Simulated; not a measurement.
# Charge state −1 of I_F in MgF2 (P4_2/mnm), part 2 of 2

How does the lattice of MgF2 (P4_2/mnm) respond to I_F at charge −1, and which states lie at the filling edge? The model is a cell of 72 host atoms with 1 F taken out and 1 I put in.

Plane-wave PAW DFT, PBEsol; relaxation and single points of a defect supercell at fixed charge in a uniform background.

So far: Set-up; Relaxation, PBEsol.

**3. Single point**

Level of this step: plane-wave PAW DFT, PBEsol; single point of a charged defect supercell on the structure relaxed with PBEsol; PAW set soft_1.

Defect states can disperse in a cell of this size, so the energy is taken again at a 2×2×2 shifted mesh, on the relaxed structure. This run also reports how far each state near the gap is spread, and the spin density at the nuclei.

The sampling is now a 2×2×2 shifted mesh.

Contents of qm1_M1.point/input.yaml:

```yaml
crystal:
  checkpoint: "../qm1_M1.relax.run"
  host: checkpoint
total_charge: -1
basis:
  ecutwfc: 420
  xc_grid: 2
hamiltonian:
  xc: pbesol
  pseudopotentials: { kind: paw, paw: { folder: soft_1 }, xc_functional: pbe }
kpoints:
  mp_grid: { grid: [2, 2, 2], shift: [0.5, 0.5, 0.5] }
magnetization:
  spin_polarized: true
  initial_magnetization: 1
  spin_locking: { lock_magnetization: hard }
scf:
  occupations: { method: fermi_dirac, width: 0.01 }
  max_iter: 100
output:
  forces: true
  eigenvalues: true
  charged_corrections:
    epsilon: [2.03, 2.03, 2.06]
    static_epsilon: [5.73, 5.73, 4.84]
    defect_position: [0.401731, 0.598269, 0.5]
  eigenstates: { localisation: true }
  populations: true
  efg: {}
  band_densities: [{ bands: [v1, v1] }, { bands: [c1, c1] }]
  write_density: true
  write_potential: true
  volumetric_format: npy
checkpoint:
  read: "../qm1_M1.relax.run"
  write: "../qm1_M1.point.run"
  compress: false
  write_wavefunctions: false
  write_every: 100000
```

Launch:

```sh
> dft run input.yaml --threads 4 --pin off --max-ram 7536MiB --backend cpu --events-out ev --progress --plain --runs-dir out
```

Numbers of over 12 decimals in the logs are rounded to 6 here.

What it wrote:

```text
[...]
crystal.checkpoint: the structure is that of <dir>, a `relax` run, at its step 9: its result, under pbesol at a charge of -1 e; 72 atoms read, 0 with a starting moment; crystal.structure_sha256 for this input is
I: output.efg is read without spin–orbit coupling, which moves field gradients at and beside such atoms by some per cent and up to a factor of two; PAW files take it under magnetization.noncollinear and magnetization.spin_orbit
[...]
Crystal: 72 atoms, lattice volume = 791.292 Å³
Basis set: ecut = 420 eV, 15483 PW (Γ), exchange–correlation on 128×128×128 points (8 copies of the dense FFT grid, shifted against one another)
Bands: 366, of which v1, the nominal top of the filled ones, is band 294 counted from 1 (293 counted from 0)
Symmetry: 1 space group operations
[...]
k-points: 4 of 8 (time reversal used)
[...]
Starting moments: Σ|m| = 1 μB on 72 of 72 sites; this step starts from the density that it was given
[...]
SCF iter   6: F=-91047.631289 eV  HF=-91047.631289 eV  |F-HF|=5.09e-9  |Δ(HF+E_count)|=   1.67e-8  Δρ=7.37e-7 (↑7.09e-7 ↓7.37e-7)  dr2=1.05e-8  dr2_m=1.42e-10  M=1.000 μB ∫|m|=1.014 μB  ethr=1.33e-11  ⟨swp⟩=7.6  Hψ=16273  notcnv=0
SCF 1 converged in 6 iterations: F = -91047.631289 eV  dr2 = 1.05e-8
[...]
SCF converged after 6 iterations
Stability checked in part: among states of this total moment the steps that led to this state did not find it unstable. No probe was made; neither looks for a lower state of another moment (fixed_total_moment; see scf.lower_state_search)
Magnetization: 1.0000 μB (294.0000 up, 293.0000 down)
Absolute magnetization: 1.0145 μB (∫|ρ↑−ρ↓|, with the PAW one-centre terms)
[...]
Per-site moments (μB) at R_I (Å): [(0.00371547, 0.817292), (0.0032585, 0.805681), (0.00245147, 0.823024), [... 69 left out ...]
Free energy (F): -91047.631289 eV
[...]
Internal energy: -91047.631289 eV  (E = F + TS)
E sigma→0 (E₀):  -91047.631289 eV
Fermi energy:    10.195974 (↑ 10.751542, ↓ 7.564952) eV
[...]
--- Forces (eV/Å), atoms counted from 1 ---
  atom   1  Mg     0.00006067     0.00289756     0.00391273
  atom   2  Mg    -0.00176120     0.00100486    -0.00098699
  [... 6 atoms left out ...]
  atom   9  F      0.00206446    -0.00509055    -0.00117870
  [... 5 atoms left out ...]
  atom  15  F      0.00557834     0.00371860     0.00521603
  [... 9 atoms left out ...]
  atom  25  Mg     0.00181944    -0.00076470     0.00346669
  [... 2 atoms left out ...]
  atom  28  I     -0.00378927     0.00264094     0.00878256
  atom  29  F     -0.00304834     0.00819263    -0.00332851
  [... 4 atoms left out ...]
  atom  34  F     -0.00294583    -0.00464302     0.00107018
  atom  35  F      0.00447762     0.00237609     0.00217086
  [... 12 atoms left out ...]
  atom  48  F      0.00070280     0.00547529     0.00409362
  [... 13 atoms left out ...]
  atom  62  Mg    -0.00448584    -0.00539781    -0.00124535
  [... 5 atoms left out ...]
  atom  68  Mg     0.00161093     0.00385392    -0.00187973
  [... 4 atoms left out ...]
  max |Σ_I F_I| component: 1.71e-5 eV/Å
--- PAW observables at the nuclei: V_zz in 10²¹ V/m², potentials from the cell's mean, atoms counted from 1 ---
  [... 16 lines on atoms farther from the defect left out ...]
  atom   9  F  V_zz =    -5.075899   η = 0.4040   by run symmetry: allowed
            electrostatic potential = -736.057362 V   contact ρ = 3115.236812 e/Å³   contact ρ_s (e/Å³): all electrons +0.484122, valence +0.500859
  [... 10 lines on atoms farther from the defect left out ...]
  atom  15  F  V_zz =    -5.066702   η = 0.4050   by run symmetry: allowed
[...]
atom  25  Mg V_zz =    -2.377712   η = 0.5518   by run symmetry: allowed
[...]
atom  28  I  V_zz =    +5.182553   η = 0.3178   by run symmetry: allowed
[...]
atom  29  F  V_zz =    -5.264619   η = 0.1796   by run symmetry: allowed
[...]
atom  34  F  V_zz =    +5.004180   η = 0.9474   by run symmetry: allowed
[...]
atom  35  F  V_zz =    -5.259455   η = 0.1793   by run symmetry: allowed
[...]
atom  48  F  V_zz =    -4.847208   η = 0.5409   by run symmetry: allowed
[...]
atom  62  Mg V_zz =    -1.312375   η = 0.8300   by run symmetry: allowed
[...]
atom  68  Mg V_zz =    -1.304867   η = 0.8280   by run symmetry: allowed
[...]
F Makov-Payne    = n/a  (the rows are of the electrons' constant alone; dft place-levels tells what screens the charge)
[...]
--- Band table (eV; the first three rows and the last of 8) ---
[...]
[... further k-points left out ...]
--- Löwdin populations: 72 sites ---
  site symbol       q [e]    m [muB]
     0     Mg      8.3777     0.0322
     1     Mg      8.3740     0.0299
  [... 6 atoms left out ...]
     8      F      7.7807     0.0043
  [... 5 atoms left out ...]
    14      F      7.7807     0.0043
  [... 9 atoms left out ...]
    24     Mg      8.4143     0.0230
  [... 2 atoms left out ...]
    27      I     17.5333     0.0137
    28      F      7.7803     0.0039
  [... 4 atoms left out ...]
    33      F      7.7800     0.0037
    34      F      7.7803     0.0039
  [... 12 atoms left out ...]
    47      F      7.7827     0.0042
  [... 13 atoms left out ...]
    61     Mg      8.4168     0.0265
  [... 5 atoms left out ...]
    67     Mg      8.4170     0.0267
  [... 4 atoms left out ...]
  spilling = 0.004417 (of n_electrons = 587.000000)
--- Band densities, each state counted as filled ---
  window                                       electrons  max residual (eV)  cut levels
  bands: [v1, v1]                    1.000000 + 1.000000             1.8e-4           0
  bands: [c1, c1]                    1.000000 + 1.000000             4.0e-4           0
```

Elapsed: 3.1 min, on 4 threads of Arm Neoverse V2, shared host; peak memory 5.4 GiB.

In the SCF lines HF is the Harris–Foulkes energy and dr2 the Hartree energy of the density residual, in eV; the loop may stop once dr2 is under the threshold and the program's other checks hold. Hψ counts applications of the Hamiltonian.

Under PBEsol at a 2×2×2 shifted mesh the largest force component on this structure is 0.01 eV/Å.

From eigenstates.tsv, first k-point; energies on the run's zero. The participation number counts the atoms that a state is spread over, of 72; bands count from 0.

| spin | band | energy (eV) | occupation | participation | largest share on | share |
| --- | --- | --- | --- | --- | --- | --- |
| down | 287 | 2.386 | 1.00 | 21.6 | F27 | 0.13 |
| down | 288 | 2.421 | 1.00 | 23.6 | F70 | 0.08 |
| down | 289 | 2.550 | 1.00 | 32.5 | F23 | 0.06 |
| down | 290 | 4.437 | 1.00 | 3.9 | I28 | 0.48 |
| down | 291 | 4.785 | 1.00 | 2.8 | I28 | 0.58 |
| down | 292 | 4.898 | 1.00 | 2.5 | I28 | 0.62 |
| down | 293 | 10.237 | 0.00 | 70.5 | F45 | 0.02 |
| down | 294 | 11.407 | 0.00 | 54.3 | F60 | 0.04 |
| down | 295 | 11.463 | 0.00 | 57.5 | Mg61 | 0.03 |
| down | 296 | 11.552 | 0.00 | 61.8 | F53 | 0.03 |
| down | 297 | 12.262 | 0.00 | 50.6 | I28 | 0.04 |
| up | 288 | 2.414 | 1.00 | 23.6 | F70 | 0.08 |
| up | 289 | 2.543 | 1.00 | 32.5 | F23 | 0.06 |
| up | 290 | 4.430 | 1.00 | 3.9 | I28 | 0.48 |
| up | 291 | 4.777 | 1.00 | 2.8 | I28 | 0.58 |
| up | 292 | 4.888 | 1.00 | 2.5 | I28 | 0.62 |
| up | 293 | 10.166 | 1.00 | 70.4 | F45 | 0.02 |
| up | 294 | 11.336 | 0.00 | 54.3 | F60 | 0.04 |
| up | 295 | 11.396 | 0.00 | 57.4 | Mg61 | 0.03 |
| up | 296 | 11.486 | 0.00 | 61.6 | F53 | 0.03 |
| up | 297 | 12.196 | 0.00 | 50.9 | I28 | 0.04 |
| up | 298 | 12.341 | 0.00 | 57.0 | I28 | 0.03 |

Under PBEsol at the first k-point of a 2×2×2 shifted mesh, the highest filled state is spin up, spread over 70 of 72 atoms, and the lowest empty one, 0.07 eV above it, is spin down, spread over 70 of 72 atoms.

Löwdin populations of the atoms near the centre, and their excess over far atoms of the same element, which can also hold differences between inequivalent host sites (the log counts sites from 0):

| atom | distance from the centre (Å) | electrons | excess |
| --- | --- | --- | --- |
| I28 | 0.59 | 17.533 | - |
| Mg68 | 2.35 | 8.417 | 0.041 |
| Mg62 | 2.37 | 8.417 | 0.041 |
| Mg25 | 2.52 | 8.414 | 0.038 |
| F48 | 2.70 | 7.783 | 0.002 |
| F15 | 2.87 | 7.781 | 0.000 |
| F9 | 2.88 | 7.781 | 0.000 |
| F35 | 2.97 | 7.780 | 0.000 |

The atoms' spheres hold 0.21 of the 1 μB, none over 0.01 μB.

Contact couplings A = (2/3) μ0 ge μB gN μN ρs / (2S h), for each element's most abundant magnetic isotope:

| atom | isotope | distance from the centre (Å) | contact spin density (e/Å³) | A (MHz) |
| --- | --- | --- | --- | --- |
| I28 | 127I | 0.59 | 3.49 | 465.5 |
| F45 | 19F | 4.96 | 0.602 | 375.6 |
| F51 | 19F | 4.96 | 0.602 | 375.2 |
| F12 | 19F | 3.33 | 0.575 | 358.8 |
| F47 | 19F | 5.00 | 0.547 | 341.1 |
| F53 | 19F | 5.00 | 0.546 | 340.3 |
| F60 | 19F | 4.42 | 0.545 | 339.6 |
| F72 | 19F | 4.41 | 0.537 | 335.1 |
| F46 | 19F | 6.48 | 0.535 | 333.6 |
| F17 | 19F | 4.98 | 0.525 | 327.5 |

Spin density in the ab plane at fractional z = 0.500, through the centre, with atoms of Mg and F and I within 0.45 Å of it.

Ten even steps from '_' (-0.09 × 1e-2 e/Å³) to '@' (1.05 × 1e-2 e/Å³), each cell a mean:
```
__....__..::::::::....::::..__::::......::::::......
..##%%::..::::::::::::::::....##@@::....::::::::....
__==**....::::::::............==++....::::::::::::..
......__....::::............______....::::--::::::..
::::::..............________......::......::----::::
::----::..................__....::::..::::::--::::::
::----::..........::::::::......::::..::....::....::
::::----::........::..__..::....::::::::......____..
..::::::::::......::..__..::..__..::::::::....++==..
..::::::::::........::::::::..__..::::::::..::%%%%..
..::::::::::..........::....__......::::::..__::::__
............::........________......::::::::........
..__....__..::::::..........______....::::::::::::::
..::##==__..::::::::::......__::::__..::::--------::
..::@@**....::----::::::..__..##@@....::----------::
....::..__..::::--::::::......****....::----------::
::............::::::::::::........__....::::------::
::::::::::..::::..::::::::............::..::::::::::
::::::--::::::............::::::::::..::..........::
::::::----::::....__..__....::::::::::......__..__..
..::::::----::::....**==....::::::----::..__==%%--__
..::::::::::::::..::%%**....::::::::::::..__==%%==__
......::::::::....__::..__..::::::::::::....__....__
..__......::::::......................::::..........
```
Columns run along a (9.3 Å), rows up along b (9.3 Å). Atoms in or near the plane, at fractional coordinates: Mg at (0.25, 0.25), F at (0.40, 0.10), F at (0.10, 0.41), Mg at (0.20, 0.77), I at (0.43, 0.65), F at (0.07, 0.92), Mg at (0.75, 0.24), F at (0.90, 0.11), F at (0.60, 0.38), Mg at (0.75, 0.75), F at (0.91, 0.60), F at (0.61, 0.92).

Valence density in the ab plane at fractional z = 0.500, through the centre, with atoms of Mg and F and I within 0.45 Å of it. It is the smooth field of the valence electrons, not physical close to the nuclei.

Ten steps, logarithmic in the rise over the least value, from '0' (0 e/Å³) to '9' (23 e/Å³), each cell a mean:
```
46641000000001356410000001
58862000000002588620000002
47752000000001477520000001
23323420000001234211000000
01138972011111111146510000
00048972122222100179940000
00015641235653210169831110
00000111247875210024313442
10000001258885210000025774
10000001235663200000026885
10000000122332100000014653
11110000011111110000001221
13542000000001233100000000
26874100000002466410000000
26875100000002688520000000
13553111000002576411000000
01111476200000233246510000
00001799400000001279940000
00001687311100000169831110
00000132134320000024423431
10000001257741000000136763
10000000368741000000137874
10000000146531000000024652
12210000012211122100001221
```
Columns run along a (9.3 Å), rows up along b (9.3 Å). Atoms in or near the plane, at fractional coordinates: Mg at (0.25, 0.25), F at (0.40, 0.10), F at (0.10, 0.41), Mg at (0.20, 0.77), I at (0.43, 0.65), F at (0.07, 0.92), Mg at (0.75, 0.24), F at (0.90, 0.11), F at (0.60, 0.38), Mg at (0.75, 0.75), F at (0.91, 0.60), F at (0.61, 0.92).

Electrostatic potential energy in the ab plane at fractional z = 0.500, through the centre, with atoms of Mg and F and I within 0.45 Å of it. With pseudopotentials it is smooth inside the atoms' cores, unlike the true potential.

Ten even steps from '0' (-59 eV) to '9' (11 eV), each cell a mean:
```
74479999999999855799999999
52259999999999622599999999
73368889999999733699999999
98775468999999987888889999
99850017899999999852378999
99850016887678999710048999
99873247854445899720058999
99988788746864799864588779
99999999746964799998895336
99999999854445899999995226
99999999986668999999997558
99999999999999999999999999
98669999999999988999999999
95236999999999644899999999
95236999999999422699999999
98668877899999634788889999
99998412689999988852379999
99997100489999999710048999
99997201589999999720058999
99998756887899999864578789
99999989853479999988884348
99999999842369999999984237
99999999975589999999997569
99999999999999999999999999
```
Columns run along a (9.3 Å; values clipped at the 3rd and 97th percentile), rows up along b (9.3 Å). Atoms in or near the plane, at fractional coordinates: Mg at (0.25, 0.25), F at (0.40, 0.10), F at (0.10, 0.41), Mg at (0.20, 0.77), I at (0.43, 0.65), F at (0.07, 0.92), Mg at (0.75, 0.24), F at (0.90, 0.11), F at (0.60, 0.38), Mg at (0.75, 0.75), F at (0.91, 0.60), F at (0.61, 0.92).

From the caveats of place-levels on the PBEsol run of this state at a 2×2×2 shifted mesh, each cut to its opening words:

- charge −1 (1 μB): it parts from the run at its places by a charge that spreads by about 4.4 Å along one vector (1.6 Å or more is wide), by its potential at epsilon [2.03, 2.03, [...]
- charge −1 (1 μB): a band-filling correction moves a carrier to the host's band edge, which changes its energy by -0.859 eV
- charge −1 (1 μB): its displacements don't fall off away from the defect: farther atoms stand 0.082 Å off the host's places

**4. What came out**

| Property | Result |
| --- | --- |
| charge | −1 |
| total moment | 1.00 μB, locked in the input |
| energy gained in the first finished relaxation of this state as set up | 9.68 eV, from the randomly displaced start |
| largest displacement from the ideal sites | 0.59 Å |
| neighbours of I28 | Mg 2.47, Mg 2.55, Mg 2.55, F 2.86, F 2.86, F 2.86, F 2.86 Å |
| move of I28 off its site | 0.59 Å |
| highest filled state at the first k-point | spin up, spread over 70 of 72 atoms |
| lowest empty state at the first k-point | 0.07 eV above it, spin down, spread over 70 of 72 atoms |

In words: At charge −1 the cell relaxes by 9.68 eV from its start (a figure that depends in part on that start) in its first finished relaxation; after the last one (PBEsol) atoms stand up to 0.59 Å from the ideal sites; at the first k-point the highest filled state is spread over 70 of 72 atoms and the lowest empty one lies 0.07 eV above it. place-levels (PBEsol) holds charge −1 at 1 μB, and puts (0/−1) at 6.93 eV (with band filling) above the valence top, with a gap of 6.89 eV. The energy fell by 9.681 eV from the randomly displaced start; against the sites as typed, I28 ends farthest off, by 0.59 Å, once the mean shift is taken out. Against a neutral run at the same places, place-levels reads the difference in charge as wide (4.38 Å where it is widest against the cell, wide from 1.59 Å); the carrier so read can be that of either run. Under PBEsol at a 2×2×2 shifted mesh, the place-levels run that reads this state adds a band-filling term of -0.86 eV, which it does where it finds carriers beyond a band edge of the host. Under PBEsol the spin or a carrier reads as spread out; as far as it is, those hyperfine couplings shrink as the cell grows and aren't those of a centre alone. Limits: PBEsol makes the gap too small and tends to spread out bound carriers; spin–orbit coupling, which can matter with heavy atoms, is left out.

[Logs are printed without paths, hosts, clocks, repeated set-up lines and the standing remarks that a program may print on its own settings, such as how far it seeks lower states.]

[Hosts, paths, dates, database ids (printed as entryN), source tags and the programs' standing remarks are cut or masked in the printed files.]

[A defect's name tells the site on which it was built; relaxed atoms can leave that site.]

[For some hosts the program warned that the k-mesh of the response run may be too coarse for force constants and the static dielectric constant; such warnings are not shown here.]
